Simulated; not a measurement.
# Preparing BaTiO3 (R3m) as a host crystal, part 4 of 4

Aim: the runs on the perfect crystal BaTiO3 (R3m) that a defect calculation needs first.

Plane-wave PAW DFT, PBEsol; relaxation of the host's cell and atoms; PAW set soft_1 (the session's first sound run).

So far: The structure; Host cell relaxation; Defect free supercell relaxed in its symmetry; Defect free supercell relaxed from displaced atoms; Host on a dense mesh.

### 6. Defect free supercell at the zone centre

Level of this step: plane-wave PAW DFT, PBEsol; single point of the defect-free host, a test of the k-point sampling; PAW set soft_1.

The supercell is run at the zone centre, to see how far that sampling misses the dense mesh.

System of this step: BaTiO3 (R3m). The structure is trigonal, space group R3m (No. 160). The conventional cell has a = 5.635 Å, b = 5.635 Å, c = 6.926 Å, α = 90.00°, β = 90.00°, γ = 120.00°. Ba has 12 O at 2.76 to 2.89 Å nearest. Nearest to Ti lie 6 O at 1.88 to 2.12 Å. Nearest to O lie 2 Ti at 1.88 to 2.12 Å and 4 Ba at 2.76 to 2.89 Å. Farther neighbours and most contacts between anions are not listed.

Input file pristine.sampling_gamma/input.yaml:

```yaml
crystal:
  lattice:
    - [5.6352018063, 3.2534852469, 4.6171863053]
    - [-5.6352018063, 3.2534852469, 4.6171863053]
    - [0.0, -6.5069705926, 4.6171862357]
  atoms:
    - { symbol: Ba, position: [0.0002253305, 0.0002253305, 0.0002253305] }
    - { symbol: Ti, position: [0.255726656, 0.255726656, 0.255726656] }
    - { symbol: O, position: [0.2442421331, 0.4911142474, 0.2442421331] }
    - { symbol: O, position: [0.2442421331, 0.2442421331, 0.4911142474] }
    - { symbol: O, position: [0.4911142474, 0.2442421331, 0.2442421331] }
    - { symbol: Ba, position: [0.0002253305, 0.0002253305, 0.5002253305] }
    - { symbol: Ti, position: [0.255726656, 0.255726656, 0.755726656] }
    - { symbol: O, position: [0.2442421331, 0.4911142474, 0.7442421331] }
    - { symbol: O, position: [0.2442421331, 0.2442421331, 0.9911142474] }
    - { symbol: O, position: [0.4911142474, 0.2442421331, 0.7442421331] }
    - { symbol: Ba, position: [0.0002253305, 0.5002253305, 0.0002253305] }
    - { symbol: Ti, position: [0.255726656, 0.755726656, 0.255726656] }
    - { symbol: O, position: [0.2442421331, 0.9911142474, 0.2442421331] }
    - { symbol: O, position: [0.2442421331, 0.7442421331, 0.4911142474] }
    - { symbol: O, position: [0.4911142474, 0.7442421331, 0.2442421331] }
    - { symbol: Ba, position: [0.0002253305, 0.5002253305, 0.5002253305] }
    - { symbol: Ti, position: [0.255726656, 0.755726656, 0.755726656] }
    - { symbol: O, position: [0.2442421331, 0.9911142474, 0.7442421331] }
    - { symbol: O, position: [0.2442421331, 0.7442421331, 0.9911142474] }
    - { symbol: O, position: [0.4911142474, 0.7442421331, 0.7442421331] }
    - { symbol: Ba, position: [0.5002253305, 0.0002253305, 0.0002253305] }
    - { symbol: Ti, position: [0.755726656, 0.255726656, 0.255726656] }
    - { symbol: O, position: [0.7442421331, 0.4911142474, 0.2442421331] }
    - { symbol: O, position: [0.7442421331, 0.2442421331, 0.4911142474] }
    - { symbol: O, position: [0.9911142474, 0.2442421331, 0.2442421331] }
    - { symbol: Ba, position: [0.5002253305, 0.0002253305, 0.5002253305] }
    - { symbol: Ti, position: [0.755726656, 0.255726656, 0.755726656] }
    - { symbol: O, position: [0.7442421331, 0.4911142474, 0.7442421331] }
    - { symbol: O, position: [0.7442421331, 0.2442421331, 0.9911142474] }
    - { symbol: O, position: [0.9911142474, 0.2442421331, 0.7442421331] }
    - { symbol: Ba, position: [0.5002253305, 0.5002253305, 0.0002253305] }
    - { symbol: Ti, position: [0.755726656, 0.755726656, 0.255726656] }
    - { symbol: O, position: [0.7442421331, 0.9911142474, 0.2442421331] }
    - { symbol: O, position: [0.7442421331, 0.7442421331, 0.4911142474] }
    - { symbol: O, position: [0.9911142474, 0.7442421331, 0.2442421331] }
    - { symbol: Ba, position: [0.5002253305, 0.5002253305, 0.5002253305] }
    - { symbol: Ti, position: [0.755726656, 0.755726656, 0.755726656] }
    - { symbol: O, position: [0.7442421331, 0.9911142474, 0.7442421331] }
    - { symbol: O, position: [0.7442421331, 0.7442421331, 0.9911142474] }
    - { symbol: O, position: [0.9911142474, 0.7442421331, 0.7442421331] }
basis:
  ecutwfc: 420
  xc_grid: 2
hamiltonian:
  xc: pbesol
  pseudopotentials: { kind: paw, paw: { folder: soft_1 }, xc_functional: pbe }
kpoints:
  mp_grid: { grid: [1, 1, 1] }
scf:
  occupations: { method: fermi_dirac, width: 0.01 }
  max_iter: 100
  lower_state_search: "off"
checkpoint:
  write: "../pristine.sampling_gamma.run"
  compress: false
  write_wavefunctions: false
  write_every: 100000
```

Started as:

```
dft run input.yaml --threads 4 --pin off --max-ram 17899MiB --backend cpu --events-out ev --progress --plain --runs-dir out
```

Numbers of over 12 decimals in the logs are rounded to 6 here.

Log:

```text
[...]
Crystal: 40 atoms, lattice volume = 507.910 Å³
Basis set: ecut = 420 eV, 9861 PW (Γ), exchange–correlation on 108×108×108 points (8 copies of the dense FFT grid, shifted against one another)
Bands: 200, of which v1, the nominal top of the filled ones, is band 160 counted from 1 (159 counted from 0)
Symmetry: 48 space group operations
[...]
k-points: 1
[...]
SCF iter   1: F=—  HF=-80220.667613 eV  |F-HF|=—  |Δ(HF+E_count)|=         —  Δρ=5.50e-2  dr2=1.61e1  ethr=3.10e-3  ⟨swp⟩=6.0  Hψ=770  notcnv=0  defer=3
[...]
SCF iter   5: F=—  HF=-80217.190777 eV  |F-HF|=—  |Δ(HF+E_count)|=   2.87e-3  Δρ=3.57e-4  dr2=5.22e-4  ethr=4.96e-6  ⟨swp⟩=2.0  Hψ=313  notcnv=0  defer=20
automatic band count: iteration 5 solves 186 bands in place of 200: the levels show a gap, and the empty bands left out lie too high to hold charge; the band table lists the bands solved (type scf.n_extra_bands for more)
SCF iter   6: F=—  HF=-80217.190850 eV  |F-HF|=—  |Δ(HF+E_count)|=   7.23e-5  Δρ=6.01e-5  dr2=1.50e-5  ethr=1.63e-7  ⟨swp⟩=2.0  Hψ=300  notcnv=0  defer=20
[...]
SCF iter   8: F=-80217.188660 eV  HF=-80217.188660 eV  |F-HF|=4.80e-9  |Δ(HF+E_count)|=   1.98e-7  Δρ=1.91e-6  dr2=1.52e-8  ethr=3.13e-11  ⟨swp⟩=3.0  Hψ=455  notcnv=0
SCF 1 converged in 8 iterations: F = -80217.188660 eV  dr2 = 1.52e-8
[...]
SCF converged after 8 iterations
Free energy (F): -80217.188660 eV
[...]
Internal energy: -80217.188660 eV  (E = F + TS)
E sigma→0 (E₀):  -80217.188660 eV
Fermi energy:    11.370993 eV
[...]
```

Run time: 2.2 s. Hardware: 4 threads of Arm Neoverse V1, shared host; peak memory 0.65 GiB; 7.8 s of CPU time.

### 7. Defect free supercell at the quarter point

The supercell is run at one point off the zone centre, to see how far that sampling misses the dense mesh.

pristine.sampling_quarter/input.yaml, as its differences from pristine.sampling_gamma/input.yaml of step 6:

```diff
@@ -53,3 +53,3 @@
 kpoints:
-  mp_grid: { grid: [1, 1, 1] }
+  mp_grid: { grid: [1, 1, 1], shift: [0.25, 0.25, 0.25] }
 scf:
@@ -59,3 +59,3 @@
 checkpoint:
-  write: "../pristine.sampling_gamma.run"
+  write: "../pristine.sampling_quarter.run"
   compress: false
```

Log:

```text
[...]
Crystal: 40 atoms, lattice volume = 507.910 Å³
Basis set: ecut = 420 eV, 9861 PW (Γ), exchange–correlation on 108×108×108 points (8 copies of the dense FFT grid, shifted against one another)
Bands: 200, of which v1, the nominal top of the filled ones, is band 160 counted from 1 (159 counted from 0)
Symmetry: 48 space group operations
[...]
k-points: 1
[...]
SCF iter   1: F=—  HF=-80224.675905 eV  |F-HF|=—  |Δ(HF+E_count)|=         —  Δρ=5.61e-2  dr2=1.56e1  ethr=3.10e-3  ⟨swp⟩=6.0  Hψ=753  notcnv=0  defer=6
[...]
SCF iter   8: F=-80221.293132 eV  HF=-80221.293132 eV  |F-HF|=8.85e-9  |Δ(HF+E_count)|=   1.23e-7  Δρ=2.33e-6  dr2=2.48e-8  ethr=3.13e-11  ⟨swp⟩=3.0  Hψ=376  notcnv=0
SCF 1 converged in 8 iterations: F = -80221.293132 eV  dr2 = 2.48e-8
[...]
SCF converged after 8 iterations
Free energy (F): -80221.293132 eV
[...]
Internal energy: -80221.293132 eV  (E = F + TS)
E sigma→0 (E₀):  -80221.293132 eV
Fermi energy:    11.508719 eV
[...]
```

Run time: 4 s. Hardware: 4 threads; peak memory 0.86 GiB; 14 s of CPU time.

### 8. Summary of results

```yaml
primitive_cell_vectors_lengths: 3.989, 3.989, 3.989 Å
supercell_relaxed_in_its_symmetry_less_the_displaced_and_relaxed_one: 0.000 eV
energy_an_atom_at_the_zone_centre_alone_less_that_on_the_dense_mesh: 0.099 eV
energy_an_atom_at_one_point_at_less_that_on_the_dense_mesh: -0.004 eV
```

**Reading.** Step 2: From the first step to the last the energy fell by 0.029 eV, across changes of basis, and the largest move was 0.013 Å (Ti2). Step 3: First to last step the energy falls by 1.759 eV; the largest move, 0.11 Å, is that of Ti17 and 7 other atoms alike. Step 4: The energy fell by 2.452 eV from the randomly displaced start; against the sites as typed, Ti22 ends farthest off, by 0.11 Å, once the mean shift is taken out. The displaced cell ends within 0.01 eV of the symmetric one relaxed in its symmetry, so no lower structure shows in this supercell. All at zero temperature.

[Logs are printed without paths, hosts, clocks, repeated set-up lines and the standing remarks that a program may print on its own settings, such as how far it seeks lower states.]

[Hosts, paths, dates, database ids (printed as entryN), source tags and the programs' standing remarks are cut or masked in the printed files.]

[Runs of the host that timed out are not shown.]

[For some hosts the program warned that the k-mesh of the response run may be too coarse for force constants and the static dielectric constant; such warnings are not always shown.]
